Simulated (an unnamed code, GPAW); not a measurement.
# Optical spectrum of Mg3Te2 (model structure), level by level, part 2 of 2

Aim: to see which settings the spectrum of Mg3Te2 (model structure) depends on. The cell was made here by substitution or stacking, whether or not such a phase is known. It was built so: All Ni replaced by Mg and Se replaced by Te in the R32 structure of Ni3Se2. The cell is first relaxed with the unnamed code.

GPAW 26.7.0; DFT, revPBE, plane-wave PAW (GPAW data sets), scalar-relativistic, RPA, optical limit.

So far. Step 3 (Ground state): There are states at the Fermi level within the smearing, so the occupations stay smeared and the carriers get a Drude term. Step 6 (ALDA kernel): The centre of weight of the strongest loss peak goes from 12.4 to 12.5 eV.

## Step 8: Local-field cutoff, 130 eV

The size of the dielectric matrix is changed.

df.py

```python
from gpaw.response.df import DielectricFunction

df = DielectricFunction('full.gpw', frequencies={'type': 'nonlinear', 'domega0': 0.03, 'omega2': 8},
                        ecut=130,
                        eta=0.05,
                        nbands=73,
                        rate=0.05,
                        txt='df.txt')
for direction in ['z']:
    df.get_dielectric_function(xc='RPA', direction=direction, filename=f'df_{direction}.csv')
```

The run is started by

```bash
> OMP_NUM_THREADS=1 python df.py
```

Numbers of over 12 decimals in the logs are rounded to 6 here.

What it wrote:

```text
Using integrator: PointIntegrator
NonLinearFrequencyDescriptor(from 0.000 to 100.485 eV, 541 points)
Nonperiodic BCs:  [False False False]
Using integrator: PointIntegrator
NonLinearFrequencyDescriptor(from 0.000 to 100.485 eV, 541 points)
Nonperiodic BCs:  [False False False]
Using integrator: PointIntegrator

Calculating chi0 body with:
    Ground state adapter containing:
    Number of spins: 1
    Number of kpoints: 216
    Number of irreducible kpoints: 32
    Number of completely occupied states: 20
    Number of partially occupied states: 23

[...]
Integral kind: spectral function wings

Calculating drude chi0 with:
    Number of frequency points:541
    Plasma frequency decay rate: 0.05 eV

    Ground state adapter containing:
    Number of spins: 1
    Number of kpoints: 216
    Number of irreducible kpoints: 32
    Number of completely occupied states: 20
    Number of partially occupied states: 23

Symmetries of q_c:
    Direct symmetries (Uq -> q): 6
    Indirect symmetries (TUq -> q): 6
In total 12 allowed symmetries.

32 groups of equivalent kpoints. 85.185185% reduction.

Integral kind: intraband
Plasma frequency:
[[4.75-0.j 0.  +0.j 0.  +0.j]
 [0.  +0.j 4.75-0.j 0.  -0.j]
 [0.  +0.j 0.  -0.j 4.55+0.j]]
```

Read-outs, printed or worked out from the files:

| Property | Result |
| --- | --- |
| centre of weight of the main loss peak, E along z | 12.16 eV |

The Im ε has structure finer than the step of the table below, so its rows give means over 0.5 eV, whole bins alone (the curve runs from 0.305 to 19.9 eV). Peaks (eV: height): base run 1.14: 23.1, 1.70: 8.72, 3.47: 8.39; local-field cutoff, 130 eV 1.14: 23.1, 1.70: 8.73, 3.51: 8.01.

The runs together. Im ε against photon energy; means over each step:

```csv
photon energy (eV),base run,"local-field cutoff, 130 eV"
1.0,13.9,13.9
1.5,8.76,8.76
2.0,4.33,4.33
2.5,2.79,2.81
3.0,3.30,3.14
3.5,6.56,6.25
4.0,6.41,6.25
4.5,5.21,5.22
5.0,5.55,5.52
5.5,4.29,4.27
6.0,3.73,3.76
6.5,2.85,2.89
7.0,2.73,2.75
7.5,2.07,2.10
8.0,1.29,1.32
8.5,1.20,1.21
9.0,0.882,0.906
9.5,0.706,0.714
10.0,0.600,0.609
10.5,0.553,0.558
11.0,0.523,0.529
11.5,0.481,0.489
12.0,0.387,0.398
12.5,0.360,0.365
13.0,0.323,0.328
13.5,0.306,0.312
14.0,0.288,0.295
14.5,0.259,0.262
15.0,0.302,0.303
15.5,0.270,0.274
16.0,0.248,0.250
16.5,0.238,0.240
17.0,0.223,0.227
17.5,0.224,0.228
18.0,0.199,0.205
18.5,0.210,0.215
19.0,0.192,0.194
19.5,0.216,0.215
```

## Step 9: Carrier damping, 0.01 eV

The Drude term's damping is changed.

df.py

```python
from gpaw.response.df import DielectricFunction

df = DielectricFunction('full.gpw', frequencies={'type': 'nonlinear', 'domega0': 0.03, 'omega2': 8},
                        ecut=30,
                        eta=0.05,
                        nbands=73,
                        rate=0.01,
                        txt='df.txt')
for direction in ['x']:
    df.get_dielectric_function(xc='RPA', direction=direction, filename=f'df_{direction}.csv')
```

The run is started by

```bash
> OMP_NUM_THREADS=1 python df.py
```

What it wrote:

```text
Using integrator: PointIntegrator
NonLinearFrequencyDescriptor(from 0.000 to 100.485 eV, 541 points)
Nonperiodic BCs:  [False False False]
Using integrator: PointIntegrator
NonLinearFrequencyDescriptor(from 0.000 to 100.485 eV, 541 points)
Nonperiodic BCs:  [False False False]
Using integrator: PointIntegrator

Calculating chi0 body with:
    Ground state adapter containing:
    Number of spins: 1
    Number of kpoints: 216
    Number of irreducible kpoints: 32
    Number of completely occupied states: 20
    Number of partially occupied states: 23

[...]
Integral kind: spectral function wings

Calculating drude chi0 with:
    Number of frequency points:541
    Plasma frequency decay rate: 0.01 eV

    Ground state adapter containing:
    Number of spins: 1
    Number of kpoints: 216
    Number of irreducible kpoints: 32
    Number of completely occupied states: 20
    Number of partially occupied states: 23

Symmetries of q_c:
    Direct symmetries (Uq -> q): 6
    Indirect symmetries (TUq -> q): 6
In total 12 allowed symmetries.

32 groups of equivalent kpoints. 85.185185% reduction.

Integral kind: intraband
Plasma frequency:
[[4.75-0.j 0.  +0.j 0.  +0.j]
 [0.  +0.j 4.75-0.j 0.  -0.j]
 [0.  +0.j 0.  -0.j 4.55+0.j]]
```

This step gave:

| Property | Result |
| --- | --- |
| centre of weight of the strongest loss peak in the window | 12.36 eV |

The Im ε has structure finer than the step of the table below, so its rows give means over 0.5 eV, whole bins alone (the curve runs from 0.305 to 19.9 eV). Peaks (eV: height): base run 0.88: 12.5, 1.21: 17.5, 1.52: 8.85, 1.91: 7.51, 3.30: 8.74, 4.65: 6.90; carrier damping, 0.01 eV 0.43: 33.6, 1.21: 16.5, 3.30: 8.69.

The runs together. Im ε against photon energy; means over each step:

```csv
photon energy (eV),base run,"carrier damping, 0.01 eV"
1.0,10.6,8.60
1.5,7.10,6.54
2.0,5.20,4.97
2.5,2.85,2.73
3.0,5.12,5.05
3.5,6.66,6.62
4.0,5.28,5.25
4.5,6.31,6.29
5.0,5.72,5.70
5.5,4.30,4.29
6.0,2.91,2.90
6.5,2.79,2.78
7.0,2.50,2.50
7.5,2.28,2.28
8.0,1.94,1.93
8.5,1.45,1.45
9.0,1.10,1.10
9.5,0.846,0.844
10.0,0.670,0.668
10.5,0.539,0.538
11.0,0.458,0.457
11.5,0.423,0.422
12.0,0.350,0.349
12.5,0.335,0.334
13.0,0.322,0.321
13.5,0.284,0.283
14.0,0.250,0.249
14.5,0.257,0.256
15.0,0.274,0.273
15.5,0.251,0.251
16.0,0.241,0.241
16.5,0.227,0.227
17.0,0.224,0.224
17.5,0.220,0.220
18.0,0.222,0.222
18.5,0.223,0.222
19.0,0.203,0.203
19.5,0.206,0.206
```

The centre of weight of the strongest loss peak stays at 12.4 eV.

## Step 10: Coarser mesh, 4×4×4

A change of the response mesh tests the sum over the zone.

This step: DFT, revPBE, plane-wave PAW (GPAW data sets), scalar-relativistic, bands at fixed density (GPAW 26.7.0).

nscf.py

```python
from ase.dft.bandgap import bandgap
from gpaw import GPAW, FermiDirac

calc = GPAW('gs.gpw').fixed_density(kpts={'size': (4, 4, 4), 'gamma': True}, nbands=79, convergence={'bands': 73},
                                    occupations=FermiDirac(0.05), txt='nscf.txt')
print('gap (eV)', bandgap(calc, output=None)[0])
print('direct gap (eV)', bandgap(calc, direct=True, output=None)[0])
print('top band over the Fermi level (eV)', min(calc.get_eigenvalues(kpt=k)[72] for k in range(len(calc.get_ibz_k_points()))) - calc.get_fermi_level())
calc.write('full.gpw', mode='all')
```

The run is started by

```bash
> OMP_NUM_THREADS=1 python nscf.py
```

What it wrote:

```text
Diagonalizing LCAO Hamiltonian
Converting LCAO to pw mode
convergence criteria:
- Maximum integral of absolute [eigenst]ate change: 4e-08 eV^2 / valence electron
maximum number of iterations: 150

SCF iterations
|iter     |      energy | eigst |  dens |
|iter:   1||             | +3.55 |       |
|iter:   2||             | +2.73 |       |
|iter:   3||             | +2.06 |       |
[...]
|iter:  28||             | -6.68 |       |
|iter:  29||             | -7.14 |       |
|iter:  30||             | -7.60c|       |
SCF steps: 30
  __  _  _
 | _ |_)|_||  |
 |__||  | ||/\| - 26.7.0

Versions:
  Python: 3.12.14
  ASE:    3.29.0
  Numpy:  2.5.5
  Scipy:  1.18.1
  Libxc:  7.0.0

Input parameters:
  mode=PW(ecut=450.000000),
  convergence={'bands': 73},
  gpts=array([27, 27, 27]),
  kpts=MonkhorstPack(size=(4, 4, 4), gamma=True),
  maxiter=150,
  nbands=79,
  occupations=Occupations(name='fermi-dirac', width=0.05, fixmagmom=False),
  parallel={},
  xc=XC(name='revPBE')

--- standard output ---
gap (eV) 0.0
direct gap (eV) 0.0
top band over the Fermi level (eV) 19.996741
```

## Step 11: Dielectric function on the coarser mesh, 4×4×4

The spectrum is a sum over the zone, so the mesh is the first thing to converge.

This step: DFT, revPBE, plane-wave PAW (GPAW data sets), scalar-relativistic, RPA, optical limit (GPAW 26.7.0).

df.py: that of step 9 with these lines changed.

```diff
@@ -6,3 +6,3 @@
                         nbands=73,
-                        rate=0.01,
+                        rate=0.05,
                         txt='df.txt')
```

The run is started by

```bash
> OMP_NUM_THREADS=1 python df.py
```

What it wrote:

```text
Using integrator: PointIntegrator
NonLinearFrequencyDescriptor(from 0.000 to 100.485 eV, 541 points)
Nonperiodic BCs:  [False False False]
Using integrator: PointIntegrator
NonLinearFrequencyDescriptor(from 0.000 to 100.485 eV, 541 points)
Nonperiodic BCs:  [False False False]
Using integrator: PointIntegrator

Calculating chi0 body with:
    Ground state adapter containing:
    Number of spins: 1
    Number of kpoints: 64
    Number of irreducible kpoints: 13
    Number of completely occupied states: 20
    Number of partially occupied states: 23

[...]
Integral kind: spectral function wings

Calculating drude chi0 with:
    Number of frequency points:541
    Plasma frequency decay rate: 0.05 eV

    Ground state adapter containing:
    Number of spins: 1
    Number of kpoints: 64
    Number of irreducible kpoints: 13
    Number of completely occupied states: 20
    Number of partially occupied states: 23

Symmetries of q_c:
    Direct symmetries (Uq -> q): 6
    Indirect symmetries (TUq -> q): 6
In total 12 allowed symmetries.

13 groups of equivalent kpoints. 79.6875% reduction.

Integral kind: intraband
Plasma frequency:
[[3.4+0.j 0. +0.j 0. -0.j]
 [0. -0.j 3.4+0.j 0. +0.j]
 [0. -0.j 0. +0.j 4.2+0.j]]
```

Read-outs, printed or worked out from the files:

| Property | Result |
| --- | --- |
| centre of weight of the strongest loss peak in the window | 12.25 eV |

The sum runs over mesh points 0.29 Å⁻¹ apart with no interpolation, so peaks are partly noise of the mesh, and the Drude plasma energy, a sum over the Fermi surface, isn't converged.

The Im ε has structure finer than the step of the table below, so its rows give means over 0.5 eV, whole bins alone (the curve runs from 0.305 to 19.9 eV). Peaks (eV: height): base run 0.88: 12.5, 1.21: 17.5, 1.52: 8.85, 1.91: 7.51, 3.30: 8.74, 4.65: 6.90; dielectric function on the coarser mesh, 4×4×4 0.81: 13.1, 1.35: 30.9, 1.56: 18.8, 2.32: 8.56, 3.55: 15.1, 4.75: 8.50.

The runs together. The Im ε by photon energy; means over each step:

```csv
photon energy (eV),base run,"dielectric function on the coarser mesh, 4×4×4"
1.0,10.6,11.3
1.5,7.10,15.3
2.0,5.20,4.46
2.5,2.85,4.56
3.0,5.12,1.82
3.5,6.66,8.63
4.0,5.28,5.91
4.5,6.31,5.37
5.0,5.72,6.36
5.5,4.30,3.90
6.0,2.91,3.11
6.5,2.79,2.89
7.0,2.50,2.35
7.5,2.28,2.56
8.0,1.94,2.08
8.5,1.45,1.40
9.0,1.10,1.12
9.5,0.846,0.658
10.0,0.670,0.572
10.5,0.539,0.622
11.0,0.458,0.583
11.5,0.423,0.413
12.0,0.350,0.337
12.5,0.335,0.334
13.0,0.322,0.296
13.5,0.284,0.282
14.0,0.250,0.226
14.5,0.257,0.259
15.0,0.274,0.289
15.5,0.251,0.298
16.0,0.241,0.235
16.5,0.227,0.205
17.0,0.224,0.226
17.5,0.220,0.215
18.0,0.222,0.219
18.5,0.223,0.262
19.0,0.203,0.204
19.5,0.206,0.191
```

The centre of weight of the strongest loss peak goes from 12.4 to 12.2 eV.

## Step 12: Runs side by side

Missteps, static runs and runs along another axis are left out of this table.

The runs compared:

```csv
no.,run,centre of weight of the strongest loss peak in the window (eV)
1,"dielectric function, RPA",12.37
2,ALDA kernel,12.49
3,"carrier damping, 0.01 eV",12.36
4,"dielectric function on the coarser mesh, 4×4×4",12.25
```

## Step 13: Results

```yaml
centre_of_weight_of_the_strongest_loss_peak_in_the_window_first_axis: 12.4 eV
```

The centre of weight of the loss peak, missteps apart, moves most in “ALDA kernel” (+1 %). It changes by under 1 % in “dielectric function on the coarser mesh, 4×4×4” and “carrier damping, 0.01 eV”. The carriers' damping of 0.05 eV is typed, not computed; it shapes the response at the lowest energies. Spin-orbit coupling is left out although heavy atoms are present. The curves end at 20 eV, about where the summed bands run out. The cell grew by 49 % in the relaxation, which can come from the guessed start or, where layers or molecules are weakly bound, from the missing dispersion term; a larger cell lowers ε. GPAW's carrier term has the form −ωp²/(ω + i·rate)², which damps like twice the rate and fails at low energy, so the curves leave the lowest energies out. In the base run the sum runs over mesh points 0.19 Å⁻¹ apart with no interpolation, so peaks are partly noise of the mesh, and the Drude plasma energy, a sum over the Fermi surface, isn't converged.

[Machine, clock and banner lines and Python warnings are left out of the logs.]

[Logs are printed without paths, hosts, clocks, repeated set-up lines and the standing remarks that a program may print on its own settings, such as how far it seeks lower states.]

[Hosts, paths, dates, database ids (printed as entryN), source tags and the programs' standing remarks are cut or masked in the printed files.]
